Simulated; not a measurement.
# Simulated XPS, UPS and emission spectra of Cs2NaFeCl6, part 2 of 3

Aim: the valence spectrum of Cs2NaFeCl6 from He I to hard X-rays, and which orbitals make each feature.

DFT, PBE, plane-wave PAW, default files, scalar-relativistic (the session's first sound run).

So far: The starting structure; The base run.

## (2) The base run (continued)

How the area divides among the shells (%):

```
shell  21.2 eV  40.8 eV  1486.7 eV  5414.7 eV
Cs 5s      0.0      0.6        9.1       18.9
Cs 5p     31.8     13.8       25.5       39.9
Fe 3d      4.9     39.4        5.3        0.8
Cl 3s      0.0      7.2       26.5       28.3
Cl 3p     63.3     18.8       27.3       10.1
Na 2p      0.0     20.0        5.8        1.3
```

Cross sections used, in Mb an electron:

```
shell  21.2 eV  40.8 eV  1486.7 eV  5414.7 eV
Cs 5s        -    0.043     0.0013     1.1e-4
Cs 5p      4.1     0.33     0.0011     7.5e-5
Fe 3d     0.89      1.5     3.9e-4     2.3e-6
Cl 3s        -     0.19     0.0012     5.8e-5
Cl 3p      2.7     0.12     3.8e-4     5.6e-6
Na 2p        -     0.74     4.4e-4     4.1e-6
```

At this level the gap is 0.76 eV on the path.

## (3) With spin–orbit coupling

This step: DFT, PBE, plane-wave PAW, default files, with spin-orbit coupling.

Spin–orbit coupling splits and shifts levels of heavy atoms, so the bands are solved again with spinors.

File input.yaml:

```yaml
crystal:
  lattice:
    - [0.0, 5.17015, 5.17015]
    - [5.17015, 0.0, 5.17015]
    - [5.17015, 5.17015, 0.0]
  atoms:
    - { symbol: Cs, position: [0.25, 0.25, 0.25] }
    - { symbol: Cs, position: [0.75, 0.75, 0.75] }
    - { symbol: Fe, position: [0.0, 0.0, 0.0], spin: 3.0, spin_axis: [0, 0, 1] }
    - { symbol: Cl, position: [0.2304, 0.7696, 0.2304] }
    - { symbol: Cl, position: [0.7696, 0.2304, 0.7696] }
    - { symbol: Cl, position: [0.7696, 0.2304, 0.2304] }
    - { symbol: Cl, position: [0.2304, 0.7696, 0.7696] }
    - { symbol: Cl, position: [0.2304, 0.2304, 0.7696] }
    - { symbol: Cl, position: [0.7696, 0.7696, 0.2304] }
    - { symbol: Na, position: [0.5, 0.5, 0.5] }
magnetization:
  noncollinear: true
  spin_orbit: true
kpoints:
  mp_grid: { grid: [4, 4, 4] }
  band_path:
    path:
      - [[0.0, 0.0, 0.0], [0.5, 0.0, 0.5], [0.625, 0.25, 0.625]]
      - [[0.375, 0.375, 0.75], [0.0, 0.0, 0.0], [0.5, 0.5, 0.5], [0.5, 0.25, 0.75], [0.5, 0.0, 0.5]]
    npoints: 15
scf:
  occupations: { method: fermi_dirac, width: 0.02 }
  n_extra_bands: 48
hamiltonian:
  xc: pbe
  pseudopotentials: { kind: paw_fr }
output:
  forces: true
  stress: true
  dos:
    projected: true
    de: 0.05
    e_range: [-30, 12]
    nscf_kmesh: { grid: [8, 8, 8] }
    method: { smearing: { sigma: 0.08, scheme: gaussian } }
  fatbands: true
```

On the command line:

```
dft run input.yaml --threads 4 --pin off --max-ram 8192MiB --backend cpu --events-out ev --progress --plain --runs-dir out
```

Run time: 6.4 min. Hardware: 4 threads of INTEL XEON PLATINUM 8581C at 2.10GHz (Emerald Rapids), shared host; peak memory 4.3 GiB; 25 min of CPU time.

Numbers from this step:

* free energy: -23809.2095 eV
* Fermi energy: 3.645 eV
* magnetization: 4.991 μB
* absolute magnetization: 5.034 μB
* symmetry operations: 8
* pressure: 1.538 GPa
* gap on the k-mesh: 0.7514 eV
* gap on the path: 0.7514 eV
* least direct gap on the path: 0.7617 eV

Electronic bands along the path, in eV, zero at the valence-band maximum; v1 is the highest filled band, c1 the lowest empty one:

```
          point     v4     v3     v2     v1    c1    c2    c3    c4
              Γ  -0.45  -0.43   0.00   0.00  0.80  0.82  0.84  2.09
0.47 of the way  -0.58  -0.46  -0.29  -0.01  0.78  0.88  0.89  1.87
              X  -0.75  -0.60  -0.47  -0.01  0.75  0.95  0.95  1.57
0.47 of the way  -0.68  -0.62  -0.50  -0.03  0.77  0.94  0.95  1.60
              U  -0.71  -0.58  -0.52  -0.08  0.80  0.92  0.94  1.69
      jump to K  -0.71  -0.57  -0.53  -0.08  0.80  0.90  0.96  1.69
0.53 of the way  -0.62  -0.55  -0.12  -0.11  0.82  0.86  0.88  1.97
              Γ  -0.45  -0.43   0.00   0.00  0.80  0.82  0.84  2.09
0.53 of the way  -0.60  -0.55  -0.10  -0.08  0.82  0.85  0.88  2.00
              L  -0.73  -0.66  -0.14  -0.12  0.82  0.87  0.90  1.95
0.47 of the way  -0.71  -0.67  -0.30  -0.12  0.84  0.87  0.92  1.83
              W  -0.69  -0.69  -0.49  -0.12  0.85  0.86  0.96  1.70
0.47 of the way  -0.66  -0.61  -0.53  -0.06  0.79  0.92  0.95  1.64
              X  -0.75  -0.60  -0.47  -0.01  0.75  0.95  0.95  1.57
```

Of the projections kept (Cs s, Cs p, Fe s, Fe d, Cl s, Cl p, Na s, not projected), the largest for each band there; the rest of the weight can lie on other orbitals:

```
point         v4         v3         v2         v1         c1         c2         c3         c4
    Γ  Cl p 1.00  Cl p 1.00  Cl p 0.76  Cl p 0.76  Fe d 0.84  Fe d 0.84  Fe d 0.85  Fe d 0.61
    X  Cl p 0.59  Cl p 1.00  Cl p 1.00  Cl p 0.76  Fe d 0.87  Fe d 0.82  Fe d 0.82  Fe d 0.67
    U  Cl p 0.99  Cl p 0.97  Cl p 0.70  Cl p 0.76  Fe d 0.86  Fe d 0.83  Fe d 0.83  Fe d 0.65
    K  Cl p 0.99  Cl p 0.99  Cl p 0.68  Cl p 0.76  Fe d 0.86  Fe d 0.83  Fe d 0.83  Fe d 0.65
    Γ  Cl p 1.00  Cl p 1.00  Cl p 0.76  Cl p 0.76  Fe d 0.84  Fe d 0.84  Fe d 0.85  Fe d 0.61
    L  Cl p 0.97  Cl p 1.00  Cl p 0.77  Cl p 0.78  Fe d 0.85  Fe d 0.83  Fe d 0.84  Fe d 0.62
```

This run's widths, added to any smearing of the DOS itself: Gaussian 0.6 eV, Lorentzian 0.2 eV plus 0.03 an eV of depth. Intensity against binding energy, zero at the valence-band maximum; values in % of the maximum within 13 eV:

```
binding energy (eV)  21.2 eV  40.8 eV  1486.7 eV  5950 eV  8047.8 eV
                 -1     1.96     1.51       1.64    0.549      0.479
                  0     18.6     18.1       14.5     3.17       2.43
                  1     97.6     40.9       68.0     14.6       10.8
                  2     42.8     34.9       32.4     7.16       5.49
                  3     44.4     35.1       33.8     7.91       6.17
                  4     24.9     94.3       30.7     8.16       7.06
                  5     17.5     25.7       22.9     18.5       18.3
                  6     59.7     39.0       80.0     79.9       79.9
                  7     28.2     18.3       38.3     38.5       38.5
                  8     9.39     6.38       13.2     13.0       13.0
                  9     1.67     1.54       3.07     2.71       2.69
                 10    0.804     1.09       2.49     2.00       1.97
                 11    0.497     1.22       3.50     2.63       2.57
                 12        -     2.55       8.92     6.42       6.20
                 13        -     18.4       70.4     49.7       47.7
                 14        -     15.7       62.4     44.4       42.6
                 15        -     2.52       9.20     6.78       6.62
                 16        -     1.16       3.70     3.06       3.13
                 17        -    0.971       3.08     3.13       3.41
                 18        -     1.24       5.69     7.21       8.21
                 19        -     3.12       31.4     44.5       51.4
                 20        -     3.66       15.6     20.9       24.1
                 21        -     10.4       6.77     4.52       4.94
                 22        -     48.4       19.5     4.04       3.48
                 23        -     13.3       5.74     1.59       1.50
```

Maxima picked by a test of local sharpness, so broad peaks and shoulders can be missing; peaks within 0.45 eV of a curve's cut are left out. Valence peaks, by row:

```
photon energy (eV)  binding energy (eV)  height (% of the maximum within 13 eV)  main shell  its share (%)
              21.2                7.325                                   37.72       Cs 5p          97.51
              21.2                5.775                                    74.6       Cs 5p          95.45
              21.2                4.175                                   25.99       Cl 3p          62.52
              21.2                2.625                                   57.39       Cl 3p          94.83
              21.2                1.125                                     100       Cl 3p          98.98
              40.8                22.07                                   48.99       Na 2p          99.64
              40.8                13.42                                   28.52       Cl 3s          90.63
              40.8                7.325                                   24.08       Cs 5p          94.73
              40.8                5.725                                   48.94       Cs 5p          89.97
              40.8                4.125                                     100       Fe 3d          92.32
              40.8                2.575                                   48.55       Fe 3d          61.02
              40.8                1.275                                   43.71       Cl 3p          74.25
              1487                22.07                                   19.69       Na 2p          93.41
              1487                19.32                                   38.72       Cs 5s          96.79
              1487                13.42                                   111.4       Cl 3s          98.51
              1487                7.325                                   51.29       Cs 5p          97.21
              1487                5.775                                     100       Cs 5p          96.51
              1487                4.175                                   32.54       Fe 3d          47.54
              1487                2.625                                   43.68       Cl 3p          84.56
              1487                1.125                                   69.83       Cl 3p          96.19
              5950                19.27                                   54.96       Cs 5s          99.03
              5950                13.42                                   78.67       Cl 3s          98.39
              5950                7.325                                   51.76       Cs 5p          98.71
              5950                5.775                                     100       Cs 5p          98.92
              5950                2.675                                   9.649       Cl 3p          78.81
              5950                1.125                                   14.99       Cl 3p          92.26
              8048                19.27                                   63.54       Cs 5s          99.22
              8048                13.42                                   75.43       Cl 3s          98.24
              8048                7.325                                    51.8       Cs 5p           98.8
              8048                5.775                                     100       Cs 5p          99.07
              8048                2.675                                   7.385       Cl 3p          74.48
              8048                1.175                                   11.12       Cl 3p          89.65
```

Spectra as before, but with a recipe of its own (widths, and in some runs the light), which changes peak heights and what is resolved: Gaussian 0.6 eV, Lorentzian 0.2 eV plus 0.03 times the binding energy, unpolarised light, analyser at 54.7°, Fermi edge at 300 K; some photon energies differ too.

The two runs compared:

```
                         quantity  this run  base run  difference
             gap on the path (eV)    0.7514    0.7554    -0.00400
least direct gap on the path (eV)    0.7617    0.7632    -0.00150
           gap on the k-mesh (eV)   0.75137   0.75543    -0.00406
```

## (4) With a Hubbard U

This step: DFT, PBE+U, plane-wave PAW, default files, scalar-relativistic.

Semilocal functionals spread d and f electrons too much; a Hubbard U localises them.

input.yaml: that of step 3 with these lines changed.

```diff
@@ -8,3 +8,3 @@
     - { symbol: Cs, position: [0.75, 0.75, 0.75] }
-    - { symbol: Fe, position: [0.0, 0.0, 0.0], spin: 3.0, spin_axis: [0, 0, 1] }
+    - { symbol: Fe, position: [0.0, 0.0, 0.0], spin: 3.0 }
     - { symbol: Cl, position: [0.2304, 0.7696, 0.2304] }
@@ -17,4 +17,3 @@
 magnetization:
-  noncollinear: true
-  spin_orbit: true
+  spin_polarized: true
 kpoints:
@@ -28,6 +27,7 @@
   occupations: { method: fermi_dirac, width: 0.02 }
-  n_extra_bands: 48
+  n_extra_bands: 24
 hamiltonian:
   xc: pbe
-  pseudopotentials: { kind: paw_fr }
+  pseudopotentials: { kind: paw }
+  hubbard: [{ species: Fe, l: d, u_eff: 5.3 }]
 output:
@@ -40,3 +40,2 @@
     nscf_kmesh: { grid: [8, 8, 8] }
-    method: { smearing: { sigma: 0.08, scheme: gaussian } }
   fatbands: true
```

Wall time 41 s (4 threads); peak memory 2.3 GiB; 2.7 min of CPU time.

Numbers from this step:

| Property | Result |
| --- | --- |
| free energy | -23798.4465 eV |
| Fermi energy | 3.738 eV |
| magnetization | 5 μB |
| absolute magnetization | 5.018 μB |
| symmetry operations | 48 |
| pressure | 1.955 GPa |
| gap on the k-mesh | 1.796 eV |
| share of occupied states in no projected shell | 0.0043 of the occupied states in the window |
| gap on the path | 1.796 eV |
| least direct gap on the path | 1.814 eV |

Electronic bands along the path, in eV, zero at the valence-band maximum; # counts the bands kept:

```
          point  up #25  up #27  up #28  up #29  down #19  down #22  down #23  down #24
              Γ   -0.17   -0.08   -0.08   -0.08     -0.29      0.00      0.00      0.00
0.47 of the way   -0.48   -0.30   -0.18   -0.09     -0.68     -0.22     -0.22     -0.01
              X   -0.64   -0.61   -0.18   -0.10     -0.79     -0.53     -0.53     -0.02
0.47 of the way   -0.64   -0.58   -0.20   -0.12     -0.79     -0.52     -0.50     -0.04
              U   -0.61   -0.49   -0.32   -0.13     -0.76     -0.46     -0.41     -0.12
      jump to K   -0.61   -0.49   -0.32   -0.13     -0.76     -0.46     -0.41     -0.12
0.53 of the way   -0.43   -0.25   -0.18   -0.13     -0.68     -0.21     -0.17     -0.10
              Γ   -0.17   -0.08   -0.08   -0.08     -0.29      0.00      0.00      0.00
0.53 of the way   -0.40   -0.18   -0.12   -0.12     -0.63     -0.16     -0.16     -0.10
              L   -0.49   -0.29   -0.12   -0.12     -0.54     -0.30     -0.30     -0.20
0.47 of the way   -0.55   -0.36   -0.26   -0.15     -0.65     -0.38     -0.26     -0.22
              W   -0.62   -0.31   -0.31   -0.26     -0.78     -0.54     -0.23     -0.23
0.47 of the way   -0.62   -0.49   -0.22   -0.17     -0.80     -0.54     -0.42     -0.08
              X   -0.64   -0.61   -0.18   -0.10     -0.79     -0.53     -0.53     -0.02
```

Of the projections kept (Cs s, Cs p, Fe s, Fe d, Cl s, Cl p, Na s, not projected), the largest for each band there; the rest of the weight can lie on other orbitals:

```
point     up #25     up #27     up #28     up #29   down #19   down #22   down #23   down #24
    Γ  Cl p 0.93  Cl p 1.00  Cl p 1.00  Cl p 1.00  Cl p 0.98  Cl p 1.00  Cl p 1.00  Cl p 1.00
    X  Cl p 0.99  Cl p 0.98  Cl p 0.93  Cl p 1.00  Cl p 0.96  Cl p 0.98  Cl p 0.98  Cl p 1.00
    U  Cl p 0.98  Cl p 0.99  Cl p 0.96  Cl p 0.97  Cl p 0.96  Cl p 0.98  Cl p 0.99  Cl p 0.99
    K  Cl p 0.98  Cl p 0.99  Cl p 0.96  Cl p 0.97  Cl p 0.96  Cl p 0.98  Cl p 0.99  Cl p 0.99
    Γ  Cl p 0.93  Cl p 1.00  Cl p 1.00  Cl p 1.00  Cl p 0.98  Cl p 1.00  Cl p 1.00  Cl p 1.00
    L  Cl p 0.98  Cl p 1.00  Cl p 0.96  Cl p 0.96  Cl p 1.00  Cl p 0.97  Cl p 0.97  Cl p 1.00
```

The DOS has structure finer than the step of the table below, so its rows give means over 2 eV, whole bins alone (the curve runs from -23.2 to 10.0 eV). Peaks (eV: height): total -21.7: 60, -18.9: 40, -13.1: 44.8, -5.8: 64.2; Cl 3p -2.4: 22.7, -1.0: 25.8, -0.5: 21.5, -0.2: 21.9; Cs 5p -5.8: 61.4; Fe 3d -7.2: 28.0, -7.0: 13.5, 2.2: 5.44, 2.5: 18.2; Cl 3s -13.5: 7.98, -13.1: 42.7, -12.8: 17.5.

* holds the states left over by the projection beside any projected weight of its own, shared among the starred shells. Table of DOS by E, zero at the valence-band maximum; means over each step; 7 of 13 lines; values in states/eV/cell:

```
E (eV)   total    Cl 3p    Cs 5p    Fe 3d    Cl 3s   Cs 6p*    Fe 4s
   -22    3.00  0.00345        0        0  0.00156        0   3.5e-5
   -20       0        0        0        0        0        0        0
   -18    2.00  0.00769        0   5.2e-5   9.4e-4        0   9.5e-4
   -16       0        0        0        0        0        0        0
   -14    3.62   0.0173  0.00698   0.0545     3.29        0    0.115
   -12    2.38  0.00684  0.00319   0.0330     2.29        0   5.9e-4
   -10       0        0        0        0        0        0        0
    -8    1.90   0.0644   0.0111     1.80   0.0224  0.00143   6.7e-6
    -6    6.60    0.224     5.77    0.536   0.0549  0.00189   4.2e-5
    -4    1.01    0.769        0   8.0e-4   0.0484  0.00485    0.165
    -2    7.89     7.02        0    0.477   0.0285    0.171  0.00291
     0    9.11     8.83        0   0.0787   0.0168   0.0956   7.6e-4
     2    2.50    0.448        0     1.99   0.0194   0.0150   1.2e-4
     4  3.2e-4        0        0        0   6.5e-5   6.9e-6   7.9e-5
     6    1.42    0.101        0  0.00126   0.0992    0.293    0.211
     8    10.6    0.243        0   0.0104   0.0899     4.27    0.258
```

The two runs compared:

```
                         quantity  this run  base run  difference
             gap on the path (eV)    1.7958    0.7554        1.04
least direct gap on the path (eV)    1.8141    0.7632        1.05
           gap on the k-mesh (eV)    1.7958   0.75543        1.04
```

The two runs differ clearly in the gap on the path: 1.80 eV against 0.755 eV.

[end of part 2 of 3]

[Logs are printed without paths, hosts, clocks, repeated set-up lines and the standing remarks that a program may print on its own settings, such as how far it seeks lower states.]

[Hosts, paths, dates, database ids (printed as entryN), source tags and the programs' standing remarks are cut or masked in the printed files.]

[Maps of the electrostatic potential energy from the program leave out the sawtooth potential of an applied field or a dipole correction, so their vacuum need not be flat; work functions include it.]

[Peak lists hold at most the 14 tallest peaks of each spectrum; further lines can be left out.]
